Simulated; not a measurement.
# I-4 (COD entry) Al2CdS4, size series (112 atoms) under strain, part 3 of 3

How stiff is I-4 (COD entry) Al2CdS4, size series (112 atoms), and how do its levels respond to strain?

Kohn-Sham DFT, PBE, PAW (set soft_1), plane waves.

The cell: 32 Al, 16 Cd and 64 S. The Brillouin zone is sampled at Γ only.

So far. Step 9 (Volume -10 %): The relaxation converged after 4 steps, 2.78 eV below its start, with a largest force component of 0.018 eV/Å. Step 9 (Volume -10 %): Volume -10 %: the energy stands 3.71 eV above that of the reference, at a pressure of 4.96 GPa.

## (10) Stretched by 1 % along x

The relaxed cell is strained along x alone, which gives the stiffness along x and its coupling to y and z.

The input, input.yaml:

```yaml
crystal:
  lattice:
    - [11.40267, 0.0001, 8.0e-05]
    - [0.0001, 11.28749, -2.0e-05]
    - [0.00015, -3.0e-05, 20.51411]
  atoms:
    [... the 112 atom lines of step 4 ...]
kpoints:
  mp_grid: { grid: [1, 1, 1] }
hamiltonian:
  xc: pbe
  pseudopotentials: { kind: paw, paw: { folder: soft_1 } }
scf:
  occupations: { method: gaussian, width: 0.05 }
output:
  forces: true
  eigenvalues: true
  stress: true
relax:
  f_tol: 0.05
  max_steps: 70
```

Started as:

```
> dft run input.yaml --threads 4 --pin off --max-ram 15872MiB --backend cpu --events-out ev --progress --plain --runs-dir out
```

Numbers of over 12 decimals in the logs are rounded to 6 here.

Output:

```text
[...]
Crystal: 112 atoms, lattice volume = 2640.320 Å³
Basis set: ecut = 420 eV, 51623 PW (Γ), exchange–correlation on 160×160×288 points (8 copies of the dense FFT grid, shifted against one another)
Bands: 512, of which v1, the nominal top of the filled ones, is band 400 counted from 1 (399 counted from 0)
Symmetry: 1 space group operations
[...]
k-points: 1
[...]
SCF iter   1: F=—  HF=-207129.204698 eV  |F-HF|=—  |Δ(HF+E_count)|=         —  Δρ=4.37e-2  dr2=5.30e1  ethr=3.10e-3  ⟨swp⟩=8.0  Hψ=2550  notcnv=0  defer=57
[...]
SCF iter   7: F=—  HF=-207113.844285 eV  |F-HF|=—  |Δ(HF+E_count)|=   9.10e-4  Δρ=1.85e-5  dr2=9.01e-6  ethr=5.03e-8  ⟨swp⟩=2.0  Hψ=744  notcnv=0  defer=104
SCF iter   8: F=-207113.844310 eV  HF=-207113.844308 eV  |F-HF|=1.15e-6  |Δ(HF+E_count)|=   2.38e-5  Δρ=4.51e-6  dr2=6.53e-7  ethr=1.13e-9  ⟨swp⟩=15.0  Hψ=3292  notcnv=0
SCF 1 converged in 8 iterations: F = -207113.844310 eV  dr2 = 6.53e-7
[...]
relax step   1: F+E_penalty+E_count = -207113.84430955 eV  Δ(F+E_penalty+E_count) = +0.000e0 eV  max|allowed force component| = 6.838e-2 eV/Å  Δτ_max = 0.0000 Å  (8 SCF iters, dr2 threshold 6.25e-5 eV, accepted)
[...]
SCF iter   1: F=—  HF=-207113.872807 eV  |F-HF|=—  |Δ(HF+E_count)|=         —  Δρ=5.23e-4  dr2=5.75e-3  ethr=6.45e-7  ⟨swp⟩=3.0  Hψ=1832  notcnv=0  defer=104
[...]
SCF iter   6: F=—  HF=-207113.869191 eV  |F-HF|=—  |Δ(HF+E_count)|=   4.60e-7  Δρ=1.65e-6  dr2=1.32e-7  ethr=1.30e-10  ⟨swp⟩=2.0  Hψ=791  notcnv=0  defer=104
SCF iter   7: F=-207113.869191 eV  HF=-207113.869191 eV  |F-HF|=8.24e-9  |Δ(HF+E_count)|=   1.12e-7  Δρ=4.73e-7  dr2=8.79e-9  ethr=1.25e-11  ⟨swp⟩=12.0  Hψ=2583  notcnv=0
SCF 2 converged in 7 iterations: F = -207113.869191 eV  dr2 = 8.79e-9
[...]
relax step   2: F+E_penalty+E_count = -207113.86919099 eV  Δ(F+E_penalty+E_count) = -2.488e-2 eV  max|allowed force component| = 3.202e-2 eV/Å  Δτ_max = 0.0115 Å  (7 SCF iters, accepted)
SCF converged after 7 iterations
Free energy (F): -207113.869191 eV
[...]
Internal energy: -207113.869191 eV  (E = F + TS)
E sigma→0 (E₀):  -207113.869191 eV
Fermi energy:    5.249991 eV
[...]
Σ components = -207113.869191   (vs F -207113.869191, Δ=0.00e0)
--- Forces (eV/Å), atoms counted from 1 ---
  atom   1  Al    -0.00058759     0.00055456     0.00374464
  atom   2  Al    -0.00076654    -0.00052581     0.00500066
  atom   3  Al    -0.00047162     0.00015773    -0.00476039
  atom   4  Al     0.00072741     0.00111242    -0.00506827
[...]
atom 112  S     -0.00639976    -0.03123784    -0.00738754
  max |Σ_I F_I| component: 4.75e-5 eV/Å
--- Stress (GPa, compression-positive) ---
       -0.667669      -0.003634      -0.000589
       -0.003634      -0.335936       0.000507
       -0.000589       0.000507      -0.375713
  P = ⅓ Tr σ = -0.4598 GPa (-4.598 kbar)
--- Band table (eV) ---
[...]
--- Relaxed structure (2 steps of the walk, 2 accepted, 0 SCFs on fresh bases) ---
  F+E_penalty+E_count = -207113.86919099 eV   max|allowed force component| = 3.202e-2 eV/Å
  atoms:
    - { symbol: Al, position: [0.998879, 0.250326, 0.125046] }
    - { symbol: Al, position: [0.248863, 0.000321341, 0.375037] }
    - { symbol: Al, position: [0.998870, 0.000329808, 0.999737] }
    - { symbol: Al, position: [0.248847, 0.250331, 0.249765] }
[...]
- { symbol: S, position: [0.629676, 0.859921, 0.683433] }
```

It took 1.7 min on 4 threads of Arm Neoverse V1, shared host; peak memory 3.6 GiB; 6.4 min of CPU time.

The relaxation converged after 2 steps, 0.0249 eV below its start, with a largest force component of 0.032 eV/Å.

Stretched by 1 % along x: the energy stands 0.0499 eV above that of the reference, at a pressure of -0.460 GPa.

## (11) Compressed by 1 % along x

The relaxed cell is strained along x alone, which gives the stiffness along x and its coupling to y and z.

input.yaml, as its differences from that of step 10:

```diff
@@ -2,3 +2,3 @@
   lattice:
-    - [11.40267, 0.0001, 8.0e-05]
+    - [11.17687, 0.0001, 8.0e-05]
     - [0.0001, 11.28749, -2.0e-05]
```

Output:

```text
[...]
Crystal: 112 atoms, lattice volume = 2588.036 Å³
Basis set: ecut = 420 eV, 50621 PW (Γ), exchange–correlation on 150×160×288 points (8 copies of the dense FFT grid, shifted against one another)
Bands: 512, of which v1, the nominal top of the filled ones, is band 400 counted from 1 (399 counted from 0)
Symmetry: 1 space group operations
[...]
k-points: 1
[...]
SCF iter   1: F=—  HF=-207129.434205 eV  |F-HF|=—  |Δ(HF+E_count)|=         —  Δρ=4.43e-2  dr2=5.33e1  ethr=3.10e-3  ⟨swp⟩=8.0  Hψ=2550  notcnv=0  defer=61
[...]
SCF iter   8: F=-207113.841593 eV  HF=-207113.841592 eV  |F-HF|=1.04e-6  |Δ(HF+E_count)|=   2.30e-5  Δρ=3.98e-6  dr2=5.06e-7  ethr=9.96e-10  ⟨swp⟩=15.0  Hψ=3006  notcnv=0
SCF 1 converged in 8 iterations: F = -207113.841593 eV  dr2 = 5.06e-7
[...]
relax step   1: F+E_penalty+E_count = -207113.84159259 eV  Δ(F+E_penalty+E_count) = +0.000e0 eV  max|allowed force component| = 7.040e-2 eV/Å  Δτ_max = 0.0000 Å  (8 SCF iters, dr2 threshold 6.25e-5 eV, accepted)
[...]
SCF iter   7: F=-207113.869191 eV  HF=-207113.869191 eV  |F-HF|=7.51e-9  |Δ(HF+E_count)|=   1.04e-7  Δρ=4.74e-7  dr2=8.77e-9  ethr=1.25e-11  ⟨swp⟩=12.0  Hψ=2481  notcnv=0
SCF 2 converged in 7 iterations: F = -207113.869191 eV  dr2 = 8.77e-9
[...]
relax step   2: F+E_penalty+E_count = -207113.86919118 eV  Δ(F+E_penalty+E_count) = -2.760e-2 eV  max|allowed force component| = 3.412e-2 eV/Å  Δτ_max = 0.0116 Å  (7 SCF iters, accepted)
SCF converged after 7 iterations
Free energy (F): -207113.869191 eV
[...]
Internal energy: -207113.869191 eV  (E = F + TS)
E sigma→0 (E₀):  -207113.869191 eV
Fermi energy:    5.502562 eV
[...]
--- Forces (eV/Å), atoms counted from 1 ---
  atom   1  Al    -0.00059771     0.00035238    -0.00884038
  atom   2  Al    -0.00083753    -0.00052777    -0.00746268
  atom   3  Al    -0.00044088     0.00022044     0.00595252
  atom   4  Al     0.00078797     0.00123430     0.00564837
  atom   5  Cd     0.00046289     0.00042043    -0.01486391
  atom   6  Cd    -0.00041213     0.00005021    -0.01516474
  atom   7  S      0.01683534    -0.01054357     0.00229750
  atom   8  S     -0.01715364     0.00930983     0.00171442
  atom   9  S     -0.00560255    -0.03286522     0.00679530
  atom  10  S      0.00679844     0.03318242     0.00700476
  atom  11  S      0.01654274    -0.01048753     0.00033439
  atom  12  S     -0.01662793     0.00944076     0.00167761
  atom  13  S     -0.00645556    -0.03355919     0.00666073
  atom  14  S      0.00717172     0.03323516     0.00767869
[...]
atom 111  S     -0.00628097    -0.03288899     0.00681596
  atom 112  S      0.00596410     0.03306645     0.00698513
  max |Σ_I F_I| component: 5.61e-5 eV/Å
--- Stress (GPa, compression-positive) ---
        0.684592       0.004290      -0.000650
        0.004288       0.366135       0.000535
       -0.000650       0.000535       0.379273
  P = ⅓ Tr σ = 0.4767 GPa (4.767 kbar)
--- Band table (eV) ---
[...]
--- Relaxed structure (2 steps of the walk, 2 accepted, 0 SCFs on fresh bases) ---
  F+E_penalty+E_count = -207113.86919118 eV   max|allowed force component| = 3.412e-2 eV/Å
  atoms:
    - { symbol: Al, position: [0.998880, 0.250327, 0.124962] }
    - { symbol: Al, position: [0.248862, 0.000321829, 0.374952] }
    - { symbol: Al, position: [0.998870, 0.0003284, 1.000206] }
    - { symbol: Al, position: [0.248846, 0.250329, 0.250235] }
[...]
- { symbol: S, position: [0.631090, 0.860281, 0.682985] }
```

The job ended after 96 s (4 threads; peak memory 3.5 GiB).

The relaxation converged after 2 steps, 0.0276 eV below its start, with a largest force component of 0.034 eV/Å.

Compressed by 1 % along x: the energy stands 0.0499 eV above that of the reference, at a pressure of 0.477 GPa.

## (12) Sheared by 2 % in xy

A shear of the relaxed cell gives the modulus that volume changes can't reach.

input.yaml, as its differences from that of step 11:

```diff
@@ -2,4 +2,4 @@
   lattice:
-    - [11.17687, 0.0001, 8.0e-05]
-    - [0.0001, 11.28749, -2.0e-05]
+    - [11.28977, 0.113, 8.0e-05]
+    - [0.11297, 11.28749, -2.0e-05]
     - [0.00015, -3.0e-05, 20.51411]
```

Output:

```text
[...]
Crystal: 112 atoms, lattice volume = 2613.916 Å³
Basis set: ecut = 420 eV, 51055 PW (Γ), exchange–correlation on 160×160×288 points (8 copies of the dense FFT grid, shifted against one another)
Bands: 512, of which v1, the nominal top of the filled ones, is band 400 counted from 1 (399 counted from 0)
Symmetry: 1 space group operations
[...]
k-points: 1
[...]
SCF iter   1: F=—  HF=-207129.229337 eV  |F-HF|=—  |Δ(HF+E_count)|=         —  Δρ=4.40e-2  dr2=5.33e1  ethr=3.10e-3  ⟨swp⟩=8.0  Hψ=2550  notcnv=0  defer=58
[...]
SCF iter   7: F=—  HF=-207113.719772 eV  |F-HF|=—  |Δ(HF+E_count)|=   9.05e-4  Δρ=1.86e-5  dr2=9.07e-6  ethr=5.06e-8  ⟨swp⟩=2.0  Hψ=744  notcnv=0  defer=104
SCF iter   8: F=-207113.719797 eV  HF=-207113.719796 eV  |F-HF|=1.10e-6  |Δ(HF+E_count)|=   2.39e-5  Δρ=4.68e-6  dr2=6.86e-7  ethr=1.13e-9  ⟨swp⟩=16.0  Hψ=3254  notcnv=0
SCF 1 converged in 8 iterations: F = -207113.719797 eV  dr2 = 6.86e-7
[...]
relax step   1: F+E_penalty+E_count = -207113.71979680 eV  Δ(F+E_penalty+E_count) = +0.000e0 eV  max|allowed force component| = 2.162e-1 eV/Å  Δτ_max = 0.0000 Å  (8 SCF iters, dr2 threshold 6.25e-5 eV, accepted)
[...]
relax step   2: F+E_penalty+E_count = -207113.79906636 eV  Δ(F+E_penalty+E_count) = -7.927e-2 eV  max|allowed force component| = 1.418e-1 eV/Å  Δτ_max = 0.0175 Å  (6 SCF iters, dr2 threshold 2.92e-6 eV, accepted)
[...]
relax step   3: F+E_penalty+E_count = -207113.82086135 eV  Δ(F+E_penalty+E_count) = -2.179e-2 eV  max|allowed force component| = 3.997e-2 eV/Å  Δτ_max = 0.0095 Å  (7 SCF iters, accepted)
SCF converged after 7 iterations
Free energy (F): -207113.820861 eV
[...]
Internal energy: -207113.820861 eV  (E = F + TS)
E sigma→0 (E₀):  -207113.820861 eV
Fermi energy:    5.371171 eV
[...]
Σ components = -207113.820861   (vs F -207113.820861, Δ=0.00e0)
--- Forces (eV/Å), atoms counted from 1 ---
  atom   1  Al    -0.00011350     0.00030806     0.03973263
  atom   2  Al    -0.00014608     0.00020382     0.03972824
  atom   3  Al    -0.00008450     0.00005280     0.01883868
  atom   4  Al     0.00013379     0.00006013     0.01865766
[...]
atom 112  S      0.00109804    -0.00219785    -0.01697408
  max |Σ_I F_I| component: 1.70e-4 eV/Å
--- Stress (GPa, compression-positive) ---
        0.040356      -0.628852      -0.000439
       -0.628853      -0.024062       0.000167
       -0.000439       0.000167      -0.009774
  P = ⅓ Tr σ = 0.0022 GPa (0.022 kbar)
--- Band table (eV) ---
[...]
--- Relaxed structure (3 steps of the walk, 3 accepted, 0 SCFs on fresh bases) ---
  F+E_penalty+E_count = -207113.82086135 eV   max|allowed force component| = 3.997e-2 eV/Å
  atoms:
    - { symbol: Al, position: [0.998874, 0.250327, 0.124977] }
    - { symbol: Al, position: [0.248867, 0.000323938, 0.374976] }
    - { symbol: Al, position: [0.998868, 0.000329392, 1.000104] }
    - { symbol: Al, position: [0.248861, 0.250332, 0.250115] }
[...]
- { symbol: S, position: [0.629306, 0.859711, 0.682927] }
```

Elapsed: 2.3 min, on 4 threads; peak memory 3.6 GiB; 9 min of CPU time.

The relaxation converged after 3 steps, 0.101 eV below its start, with a largest force component of 0.040 eV/Å.

Sheared by 2 % in xy: the energy stands 0.0983 eV above that of the reference, at a pressure of 0.00217 GPa.

## (13) Pressure against volume

Atoms are relaxed at each volume, in the scaled cell.

```tsv
volume change (%)	volume (Å³/atom)	energy change (meV/atom)	pressure (GPa)	largest move on relaxing (Å)	bonds	gap (eV)
-10	21.007	33.12	4.96	0.12	192	3.10
-6	21.940	11.11	2.68	0.07	192	2.96
-3	22.641	2.64	1.24	0.04	192	2.83
+0	23.341	0.00	0.00	-	192	2.70
+3	24.041	2.45	-1.10	0.04	192	2.55
+6	24.741	9.38	-2.08	0.07	192	2.41
```

## (14) Uniaxial strain and shear

Stress (GPa, compression positive) less that of the relaxed cell, atoms relaxed:

```tsv
strain	xx	yy	zz	xy	energy change (meV/atom)
stretched by 1 % along x	-0.673	-0.346	-0.371	-0.005	0.45
compressed by 1 % along x	0.679	0.356	0.384	0.003	0.45
sheared by 2 % in xy	0.035	-0.035	-0.005	-0.630	0.88
```

## (15) Outcome

The bulk modulus, from the slope of pressure against ln V over the three points nearest the relaxed volume, is 39.0 GPa; a quadratic over all points gives a pressure derivative of about 3.7. The gap goes from 3.10 eV at the smallest volume to 2.41 eV at the largest, -4.3 eV per unit of ln V by a straight line, on the run's k-points. In the Cartesian axes of the cell, finite differences give C11 = 67.6, C12 = 35.1, C13 = 37.7 and C66 = 31.5 GPa (the shear of 2 % is the engineering strain, εxy = 0.01). The mean of C11, C12 and C13, which equals the bulk modulus in a cubic or isotropic solid, is 46.8 GPa: it lies 20 % over the bulk modulus from the volumes.

**Limits.** Strains are finite and relaxations stop at the force tolerance of the input, which can leave moduli too stiff; they are those of a static cell at zero temperature. Volumes are changed with the cell's shape held, so in an anisotropic solid the modulus lies over the one under free hydrostatic load. The program notes that the SCF threshold of the relaxations is loose for the stress. Forces of over 1 eV/Å at the start, largest on S, show that the listed positions lie far from a minimum at this level.

The DFT runs together took 23 min of wall time.

[Logs are printed without paths, hosts, clocks, repeated set-up lines and the standing remarks that a program may print on its own settings, such as how far it seeks lower states.]

[Hosts, paths, dates, database ids (printed as entryN), source tags and the programs' standing remarks are cut or masked in the printed files.]
